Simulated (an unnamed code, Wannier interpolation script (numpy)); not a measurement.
# CaHg: Hall response at cheaper and tighter settings

Aim: repeat the whole chain for CaHg with tighter settings, and see what each step buys.

Main program and level: unnamed code; PBE, plane waves, spinors with spin–orbit coupling; Wannier interpolation.

**1. The structure**

The structure is cubic, space group Pm-3m (No. 221). Conventional cell: a = 3.755 Å, b = 3.755 Å, c = 3.755 Å, α = 90.00°, β = 90.00°, γ = 90.00°. Ca has 8 Hg at 3.25 Å nearest. Hg has 8 Ca at 3.25 Å nearest. Farther neighbours are not listed.

The cell is taken from the Materials Project. The cell comes from a database of computed structures and need not be a phase that has been made.

**2. SCF on spinors, the unnamed code**

A spin Hall current needs spin–orbit coupling here, so the states are spinors from the start. The run fixes the density and the energy scale for the windows of the Wannier step. A path through the zone is solved too, as a test for the model.

input.yaml reads:

```yaml
crystal:
  lattice:
    - [3.75465468, 0.0, 0.0]
    - [0.0, 3.75465468, 0.0]
    - [0.0, 0.0, 3.75465468]
  atoms:
    - { symbol: Ca, position: [0.0, 0.0, 0.0] }
    - { symbol: Hg, position: [0.5, 0.5, 0.5] }
kpoints:
  mp_grid: { grid: [5, 5, 5] }
  band_path:
    path:
      - [0.0, 0.0, 0.0]
      - [0.0, 0.5, 0.0]
      - [0.5, 0.5, 0.0]
      - [0.0, 0.0, 0.0]
      - [0.5, 0.5, 0.5]
      - [0.0, 0.5, 0.0]
    npoints: 15
scf:
  occupations: { method: fermi_dirac, width: 0.05 }
  n_extra_bands: 24
  max_iter: 120
hamiltonian:
  xc: pbe
magnetization:
  noncollinear: true
  spin_orbit: true
output:
  write_bands: true
  eigenvalues: true
checkpoint:
  write: ck
```

The run is started by

```
dft run input.yaml --threads 2 --pin off --max-ram 5120MiB --backend cpu --events-out ev --progress --plain --runs-dir out
```

Numbers of over 12 decimals in the logs are rounded to 6 here.

Output:

```text
scf.n_extra_bands = 24 over 30 filled bands (N_el = 30.0): the run solves 54 bands
Engine: dft, aarch64-unknown-linux-gnu
Pseudopotentials: kind: paw_fr
Pseudopotential: Ca, paw_fr, valence charge 10, recommended cutoff 420 eV (normal), Ca.paw#standard-fr
Pseudopotential: Hg, paw_fr, valence charge 20, recommended cutoff 420 eV (normal), Hg.paw#standard-fr
Functional definition: PBE
[...]
k-point 0: bands = [... 26 lower, 4.8395, 4.8395, 12.8241, 12.8241, 12.8241, 12.8241, 14.5489, 14.5489, ... 20 higher]
  k-point 1: bands = [... 26 lower, 4.8116, 4.8116, 11.6182, 11.6182, 12.7970, 12.7970, 13.8819, 13.8819, ... 20 higher]
  k-point 2: bands = [... 26 lower, 5.7736, 5.7736, 8.9428, 8.9428, 12.7499, 12.7499, 13.2295, 13.2295, ... 20 higher]
  k-point 9: bands = [... 26 lower, 7.9417, 7.9417, 10.3177, 10.3177, 10.8638, 10.8638, 11.9958, 11.9958, ... 20 higher]
[key lines of the parts left out:]
SCF converged after 8 iterations
Magnetization: |M| = 0.0000 μB,  M = (+0.0000, +0.0000, +0.0000) μB
Free energy (F): -15672.224597 eV
Fermi energy:    10.929876 eV
```

Elapsed: 13 s, on 2 threads of Arm Neoverse V2, shared host; peak memory 0.51 GiB; 26 s of CPU time.

Read from the output:

```
Fermi energy : 10.93 eV
```

The run, held to time reversal, converged; its Fermi energy lies at 10.93 eV on this program's zero.

**3. Overlaps and projections**

The dense sums are done on a tight-binding model made from this coarse mesh. The frozen window covers the Fermi energy, where the model has to be best; the outer window reaches high to give the trial orbitals states to project on.

Trial orbitals: Ca 4s, Ca 4p, Ca 3d, Hg 6s, Hg 6p and Hg 5d (36 spinor functions). The windows are counted from the Fermi energy of the run before: outer to 28.0 eV above it, frozen to 2.0 eV.

input.yaml, the sections that differ from step 2:

```yaml
kpoints:
  mp_grid: { grid: [5, 5, 5] }
checkpoint:
  read: ck
output:
  wannier:
    kmesh: [3, 3, 3]
    projections:
      - { species: Ca, l: s, shell: 4 }
      - { species: Ca, l: p, shell: 4 }
      - { species: Ca, l: d, shell: 3 }
      - { species: Hg, l: s, shell: 6 }
      - { species: Hg, l: p, shell: 6 }
      - { species: Hg, l: d, shell: 5 }
    seedname: w
    disentanglement: { window: [2.64, 38.94], frozen_window: [2.64, 12.93] }
# crystal, scf, hamiltonian, magnetization: as in step 2
```

Output:

```text
Ca: the file doesn't list 3d, so it is added from the neutral free atom; the dataset's partial waves leave at most 8.5e-3 of an orbital's norm unspanned inside its sphere
Ca: the file doesn't list 4p, so it is added from the neutral free atom; the dataset's partial waves leave at most 1.1e-3 of an orbital's norm unspanned inside its sphere
[...]
k-point 0: bands = [... 26 lower, 4.8394, 4.8394, 12.8242, 12.8242, 12.8242, 12.8242, 14.5488, 14.5488, ... 20 higher]
  k-point 1: bands = [... 26 lower, 4.8114, 4.8114, 11.6183, 11.6183, 12.7972, 12.7972, 13.8820, 13.8820, ... 20 higher]
  k-point 2: bands = [... 26 lower, 5.7736, 5.7736, 8.9429, 8.9429, 12.7501, 12.7501, 13.2296, 13.2296, ... 20 higher]
  k-point 9: bands = [... 26 lower, 7.9417, 7.9417, 10.3177, 10.3177, 10.8638, 10.8638, 11.9958, 11.9958, ... 20 higher]
[key lines of the parts left out:]
SCF converged after 3 iterations
Magnetization: |M| = 0.0000 μB,  M = (+0.0000, +0.0000, +0.0000) μB
Free energy (F): -15672.224597 eV
Fermi energy:    10.929908 eV
```

Elapsed: 14 s, on 2 threads; peak memory 0.55 GiB; 27 s of CPU time.

The run wrote the overlaps, projections and energies for the next step.

**4. Sums over the zone**

Now the model is summed over the zone. Several meshes show the convergence; the finer ones use the symmetry of the state to skip equivalent points.

A script picks the subspace from the projections, lowers the spread by a short descent, and takes spin and orbital operators from the orthonormalised projections. Pairs of states closer than 0.02 eV are damped in the spin and orbital sums (the key broadening serves the optics alone). Meshes are rounded to multiples of the Wannier mesh, and the results are averaged over the point group, which imposes its zeros and equalities. The tops of the windows are set anew from the energies on the Wannier mesh. The key l_leaves_out drops the listed p shells from the orbital operator. 

berry.in reads:

```
seed = w
model = projections
fermi_energy = 10.92988
temperature = 300
threads = 2
electrons = 14
meshes = 21 21 21  45 45 45  66 66 66
reduce_mesh = true
outer_window = 2.64 38.91
frozen_window = 2.64 12.93
subspace_iterations = 15
spread_steps = 150
start = atomic
l_leaves_out = 2 5  # p shells of the metals
broadening = 0.1
bands_file = bands.tsv
path = 0 0 0  0 0.5 0  0.5 0.5 0  0 0 0  0.5 0.5 0.5  0 0.5 0
check_window = 1.5
```

The run is started by

```
python berry.py berry.in
```

Output:

```text
Wannier interpolation of Berry-phase quantities

 bands 86, functions 36, k-points 27 (3 3 3), neighbours 6
 states in the outer window: 66 to 68; frozen: 16 to 18
 subspace: Omega_I = 32.6136 A^2 after 15 iterations; least singular value of the projections 1.05e-01; spread descent 118 steps; share on the trial orbitals 0.9836
 total spread 39.6335 A^2
   n      centre (A)                     spread (A^2)
   1   -0.9302   -0.0001   -0.0001     1.4033
   2   -0.0001   -0.9302    0.0000     1.4032
   3    0.0000    0.0000    0.9303     1.4034
   4    0.0000    0.0000   -0.9301     1.4032
   5    0.9302   -0.0001   -0.0001     1.4032
   6    0.9302    0.0000    0.0000     1.4033
[...]
sums are averaged over 96 operations of the point group (48 with time reversal)
 Fermi level of the model for 14 electrons at 300 K: 10.9992 eV (+69 meV from the typed one)

 bands on the path within 1.5 eV of the Fermi level: miss against the run's own, r.m.s. 276.2 meV, largest 873 meV (347 levels)
 model ready after 7 s

 anomalous Hall conductivity at the Fermi level (S/cm)
   mesh            T = 0: yz          zx          xy    |  T: yz          zx          xy       seconds   points summed
   21   21   21          0.0         0.0         0.0  |         0.0         0.0         0.0      11.7      9261
   45   45   45          0.0         0.0         0.0  |         0.0         0.0         0.0       4.2      3240
   66   66   66          0.0         0.0         0.0  |         0.0         0.0         0.0      12.4      9828
 mesh 21 21 21: spin Hall z:xy x:yz y:zx     -11.1     -11.1     -11.1; orbital     396.9     396.9     396.9; Nernst   0.000   0.000   0.000
 mesh 45 45 45: spin Hall z:xy x:yz y:zx     -19.9     -19.9     -19.9; orbital     397.1     397.1     397.1; Nernst   0.000   0.000   0.000
 mesh 66 66 66: spin Hall z:xy x:yz y:zx     -21.1     -21.1     -21.1; orbital     398.3     398.3     398.3; Nernst   0.000   0.000   0.000
 largest part removed by the averaging on the shifted mesh 21 21 21 (noise of model and mesh): ahc 1, shc 18, ohc 9

 at the Fermi level, T = 300 K: states below 13.999, density of states 0.815 /eV a cell
[...]
plasma energies xx yy zz (eV):    6.868    6.868    6.868
[...]
spin Hall conductivity ((hbar/e) S/cm); rows current, columns field
   x         0.0        0.0        0.0
             0.0        0.0      -21.1
             0.0       21.1        0.0
   y         0.0        0.0       21.1
             0.0        0.0        0.0
           -21.1        0.0        0.0
   z         0.0      -21.1        0.0
            21.1        0.0        0.0
             0.0        0.0        0.0
 orbital (atom-centred) Hall conductivity ((hbar/e) S/cm); rows current, columns field
   x         0.0        0.0        0.0
             0.0        0.0      398.3
             0.0     -398.3        0.0
   y         0.0        0.0     -398.3
             0.0        0.0        0.0
           398.3        0.0        0.0
   z         0.0      398.3        0.0
          -398.3        0.0        0.0
             0.0        0.0        0.0
[...]
done after 35 s
```

The job ended after 36 s (2 threads; peak memory 0.24 GiB).

The model misses the run's bands near the Fermi energy by more than 50 meV r.m.s. or 400 meV, so its sums are not taken as properties.

This step gave:

```
least singular value of the projections            : 0.1045
miss along the path near the Fermi energy, r.m.s.  : 0.2762 eV
miss along the path near the Fermi energy, largest : 0.8727 eV
```

**5. Self-consistent run, the unnamed code**

The chain is run anew with the self-consistent mesh, the Wannier mesh and the top of the frozen window raised together, so their effects aren't told apart.

input.yaml, the sections that differ from step 3:

```yaml
kpoints:
  mp_grid: { grid: [6, 6, 6] }
  band_path:
    path:
      - [0.0, 0.0, 0.0]
      - [0.0, 0.5, 0.0]
      - [0.5, 0.5, 0.0]
      - [0.0, 0.0, 0.0]
      - [0.5, 0.5, 0.5]
      - [0.0, 0.5, 0.0]
    npoints: 15
output:
  write_bands: true
  eigenvalues: true
checkpoint:
  write: ck
# crystal, scf, hamiltonian, magnetization: as in step 3
```

The run is started by

```
dft run input.yaml --threads 2 --pin off --max-ram 5120MiB --backend cpu --events-out ev --progress --plain --runs-dir out
```

Output:

```text
[...]
Crystal: 2 atoms, lattice volume = 52.931 Å³
Basis set: ecut = 420 eV, 1021 PW (Γ)
Bands: 54, of which v1, the nominal top of the filled ones, is band 30 counted from 1 (29 counted from 0)
Symmetry: 48 space group operations + 48 with time reversal
[...]
k-points: 20 of 216
Projection manifold: j_resolved (fully-relativistic pseudo-atomic orbitals)
[...]
k-point 0: bands = [... 26 lower, 4.8507, 4.8507, 12.8297, 12.8297, 12.8297, 12.8297, 14.5501, 14.5501, ... 20 higher]
  k-point 1: bands = [... 26 lower, 4.8299, 4.8299, 12.0139, 12.0139, 12.8100, 12.8100, 14.0189, 14.0189, ... 20 higher]
  k-point 2: bands = [... 26 lower, 5.2633, 5.2633, 9.7946, 9.7946, 12.7682, 12.7682, 13.3953, 13.3953, ... 20 higher]
  k-point 19: bands = [... 26 lower, 9.3341, 9.3341, 9.8279, 9.8279, 10.5761, 10.5761, 10.5761, 10.5761, ... 20 higher]
[key lines of the parts left out:]
SCF converged after 9 iterations
Magnetization: |M| = 0.0000 μB,  M = (+0.0000, +0.0000, +0.0000) μB
Free energy (F): -15672.196462 eV
Fermi energy:    11.092236 eV
```

The job ended after 16 s (2 threads; peak memory 0.51 GiB).

This step gave:

- Fermi energy: 11.09 eV

The run, held to time reversal, converged; its Fermi energy lies at 11.09 eV on this program's zero.

Against the run before, the free energy moves by 14 meV an atom.

**6. Wannier functions**

The Wannier step is made anew for this run.

Trial orbitals: Ca 4s, Ca 4p, Ca 3d, Hg 6s, Hg 6p and Hg 5d (36 spinor functions). The windows are counted from the Fermi energy of the run before: outer to 28.0 eV above it, frozen to 3.0 eV.

input.yaml, the sections that differ from step 5:

```yaml
kpoints:
  mp_grid: { grid: [6, 6, 6] }
checkpoint:
  read: ck
output:
  wannier:
    kmesh: [4, 4, 4]
    projections:
      - { species: Ca, l: s, shell: 4 }
      - { species: Ca, l: p, shell: 4 }
      - { species: Ca, l: d, shell: 3 }
      - { species: Hg, l: s, shell: 6 }
      - { species: Hg, l: p, shell: 6 }
      - { species: Hg, l: d, shell: 5 }
    seedname: w
    disentanglement:
      window: [2.65, 39.11]
      frozen_window: [2.65, 14.09]
      conv_tol: 1.0e-07
      mix: 1.0
    minimise: true
    conv_tol: 1.0e-05
    max_iter: 1500
    write_tb: true
# crystal, scf, hamiltonian, magnetization: as in step 5
```

Output:

```text
[...]
Crystal: 2 atoms, lattice volume = 52.931 Å³
Basis set: ecut = 420 eV, 1021 PW (Γ)
Bands: 54, of which v1, the nominal top of the filled ones, is band 30 counted from 1 (29 counted from 0)
Symmetry: 48 space group operations + 48 with time reversal
[...]
k-points: 20 of 216
Projection manifold: j_resolved (fully-relativistic pseudo-atomic orbitals)
[...]
k-point 2: bands = [... 26 lower, 5.2632, 5.2632, 9.7946, 9.7946, 12.7683, 12.7683, 13.3954, 13.3954, ... 20 higher]
  k-point 19: bands = [... 26 lower, 9.3340, 9.3340, 9.8279, 9.8279, 10.5762, 10.5762, 10.5762, 10.5762, ... 20 higher]
Wannier search: line search 1 of at most 1500: gauge-dependent spread (as the search counts it) 23.3712178 Å², largest recent change 9.3e0 Å² and fall left 8.9e-2 Å² against conv_tol 1.0e-5 Å², 0 stops escaped
[key lines of the parts left out:]
SCF converged after 3 iterations
Magnetization: |M| = 0.0000 μB,  M = (+0.0000, +0.0000, +0.0000) μB
Free energy (F): -15672.196462 eV
Fermi energy:    11.092241 eV
```

The job ended after 33 s (2 threads; peak memory 0.77 GiB; 63 s of CPU time).

Numbers from this step:

```yaml
gauge_invariant_spread: 35.66 Å²
total_spread: 44.33 Å²
line_searches_of_the_spread: 40
subspace_iterations: 48
mean_miss_of_frozen_states_between_mesh_points: 0.004168 eV
```

The run warns that some states missed the solver's threshold; the test on the path below shows whether that reached the model.

**7. Berry-phase sums**

The script again builds its own model from the overlaps and sums it.

berry.in reads:

```
seed = w
model = projections
fermi_energy = 11.09224
temperature = 300
threads = 2
electrons = 14
meshes = 20 20 20  44 44 44  68 68 68
reduce_mesh = true
outer_window = 2.65 38.80
frozen_window = 2.65 14.09
subspace_iterations = 15
spread_steps = 150
start = atomic
broadening = 0.2
bands_file = bands.tsv
path = 0 0 0  0 0.5 0  0.5 0.5 0  0 0 0  0.5 0.5 0.5  0 0.5 0
check_window = 1.5
```

The run is started by

```
python berry.py berry.in
```

Output:

```text
Wannier interpolation of Berry-phase quantities

 bands 88, functions 36, k-points 64 (4 4 4), neighbours 6
 states in the outer window: 62 to 68; frozen: 16 to 20
 subspace: Omega_I = 35.7630 A^2 after 15 iterations; least singular value of the projections 1.05e-01; spread descent 40 steps; share on the trial orbitals 0.9880
 total spread 58.7553 A^2
   n      centre (A)                     spread (A^2)
   1    0.0000    0.0000    0.0000     2.1548
   2    0.0000    0.0000    0.0000     2.1548
   3    0.0000    0.0000    0.0000     2.8003
   4    0.0000    0.0000    0.0000     2.8003
   5    0.0000    0.0000    0.0000     2.8001
   6    0.0000    0.0000    0.0000     2.8001
[...]
sums are averaged over 96 operations of the point group (48 with time reversal)
 Fermi level of the model for 14 electrons at 300 K: 11.0190 eV (-73 meV from the typed one)

 bands on the path within 1.5 eV of the Fermi level: miss against the run's own, r.m.s. 23.9 meV, largest 54 meV (384 levels)
 model ready after 8 s

 anomalous Hall conductivity at the Fermi level (S/cm)
   mesh            T = 0: yz          zx          xy    |  T: yz          zx          xy       seconds   points summed
   20   20   20          0.0         0.0         0.0  |         0.0         0.0         0.0       9.3      8000
   44   44   44          0.0         0.0         0.0  |         0.0         0.0         0.0       4.2      3584
   68   68   68          0.0         0.0         0.0  |         0.0         0.0         0.0      12.3     10560
 mesh 20 20 20: spin Hall z:xy x:yz y:zx      27.6      27.6      27.6; orbital     680.8     680.8     680.8; Nernst   0.000   0.000   0.000
 mesh 44 44 44: spin Hall z:xy x:yz y:zx      27.8      27.8      27.8; orbital     680.2     680.2     680.2; Nernst   0.000   0.000   0.000
 mesh 68 68 68: spin Hall z:xy x:yz y:zx      27.4      27.4      27.4; orbital     679.4     679.4     679.4; Nernst   0.000   0.000   0.000
 largest part removed by the averaging on the shifted mesh 20 20 20 (noise of model and mesh): ahc 0, shc 9, ohc 15

 at the Fermi level, T = 300 K: states below 13.999, density of states 1.259 /eV a cell
[...]
plasma energies xx yy zz (eV):    5.498    5.498    5.498
[...]
spin Hall conductivity ((hbar/e) S/cm); rows current, columns field
   x         0.0        0.0        0.0
             0.0        0.0       27.4
             0.0      -27.4        0.0
   y         0.0        0.0      -27.4
             0.0        0.0        0.0
            27.4        0.0        0.0
   z         0.0       27.4        0.0
           -27.4        0.0        0.0
             0.0        0.0        0.0
 orbital (atom-centred) Hall conductivity ((hbar/e) S/cm); rows current, columns field
   x         0.0        0.0        0.0
             0.0        0.0      679.4
             0.0     -679.4        0.0
   y         0.0        0.0     -679.4
             0.0        0.0        0.0
           679.4        0.0        0.0
   z         0.0      679.4        0.0
          -679.4        0.0        0.0
             0.0        0.0        0.0
[...]
done after 33 s
```

Wall time 34 s (2 threads); peak memory 0.32 GiB; 61 s of CPU time.

Counting electrons on the dense mesh moves the Fermi energy by -73 meV from the typed one; the mesh and smearing of the self-consistent run and the miss of the model all enter. All sums of the script use the moved value.

The model follows the run's bands within 1.5 eV of the Fermi energy to 24 meV r.m.s. and 54 meV at worst, inside the 50 and 400 meV that were set as limits.

On the meshes from coarse to fine the spin Hall component z:xy at 300 K reads 28, 28 and 27 (hbar/e) S/cm. The value is small.

**8. The state with spin–orbit coupling, the unnamed code**

The chain is run anew with the self-consistent mesh, the Wannier mesh and the top of the frozen window raised together, so their effects aren't told apart.

input.yaml, the sections that differ from step 6:

```yaml
kpoints:
  mp_grid: { grid: [7, 7, 7] }
  band_path:
    path:
      - [0.0, 0.0, 0.0]
      - [0.0, 0.5, 0.0]
      - [0.5, 0.5, 0.0]
      - [0.0, 0.0, 0.0]
      - [0.5, 0.5, 0.5]
      - [0.0, 0.5, 0.0]
    npoints: 15
output:
  write_bands: true
  eigenvalues: true
checkpoint:
  write: ck
# crystal, scf, hamiltonian, magnetization: as in step 6
```

The run is started by

```
dft run input.yaml --threads 2 --pin off --max-ram 5120MiB --backend cpu --events-out ev --progress --plain --runs-dir out
```

Output:

```text
[...]
Crystal: 2 atoms, lattice volume = 52.931 Å³
Basis set: ecut = 420 eV, 1021 PW (Γ)
Bands: 54, of which v1, the nominal top of the filled ones, is band 30 counted from 1 (29 counted from 0)
Symmetry: 48 space group operations + 48 with time reversal
[...]
k-points: 20 of 343
Projection manifold: j_resolved (fully-relativistic pseudo-atomic orbitals)
[...]
k-point 0: bands = [... 26 lower, 4.8322, 4.8322, 12.8226, 12.8226, 12.8226, 12.8226, 14.5458, 14.5458, ... 20 higher]
  k-point 1: bands = [... 26 lower, 4.8163, 4.8163, 12.2480, 12.2480, 12.8081, 12.8081, 14.1001, 14.1001, ... 20 higher]
  k-point 2: bands = [... 26 lower, 4.9340, 4.9340, 10.4504, 10.4504, 12.7737, 12.7737, 13.5465, 13.5465, ... 20 higher]
  k-point 19: bands = [... 26 lower, 8.3911, 8.3911, 10.1605, 10.1605, 10.7256, 10.7256, 11.4782, 11.4782, ... 20 higher]
[key lines of the parts left out:]
SCF converged after 9 iterations
Magnetization: |M| = 0.0000 μB,  M = (+0.0000, +0.0000, +0.0000) μB
Free energy (F): -15672.182216 eV
Fermi energy:    10.931307 eV
```

Elapsed: 15 s, on 2 threads; peak memory 0.51 GiB; 31 s of CPU time.

This step gave:

| Item | Value |
| --- | --- |
| Fermi energy | 10.93 eV |

The run, held to time reversal, converged; its Fermi energy lies at 10.93 eV on this program's zero.

Against the run before, the free energy moves by 7.1 meV an atom.

(Part 1 of 2 ends here.)

[Logs and program files are shortened in this print: banners, set-up blocks, solver, clock and traceback lines can be left out without a mark of their own.]

[Logs are printed without paths, hosts, clocks, repeated set-up lines and the standing remarks that a program may print on its own settings, such as how far it seeks lower states.]

[Hosts, paths, dates, database ids (printed as entryN), source tags and the programs' standing remarks are cut or masked in the printed files.]

[Where a cell is said to come from a database of computed structures, the database is the Materials Project.]

[Lattice constants of own cells that a recipe calls measured were typed without a cited source.]
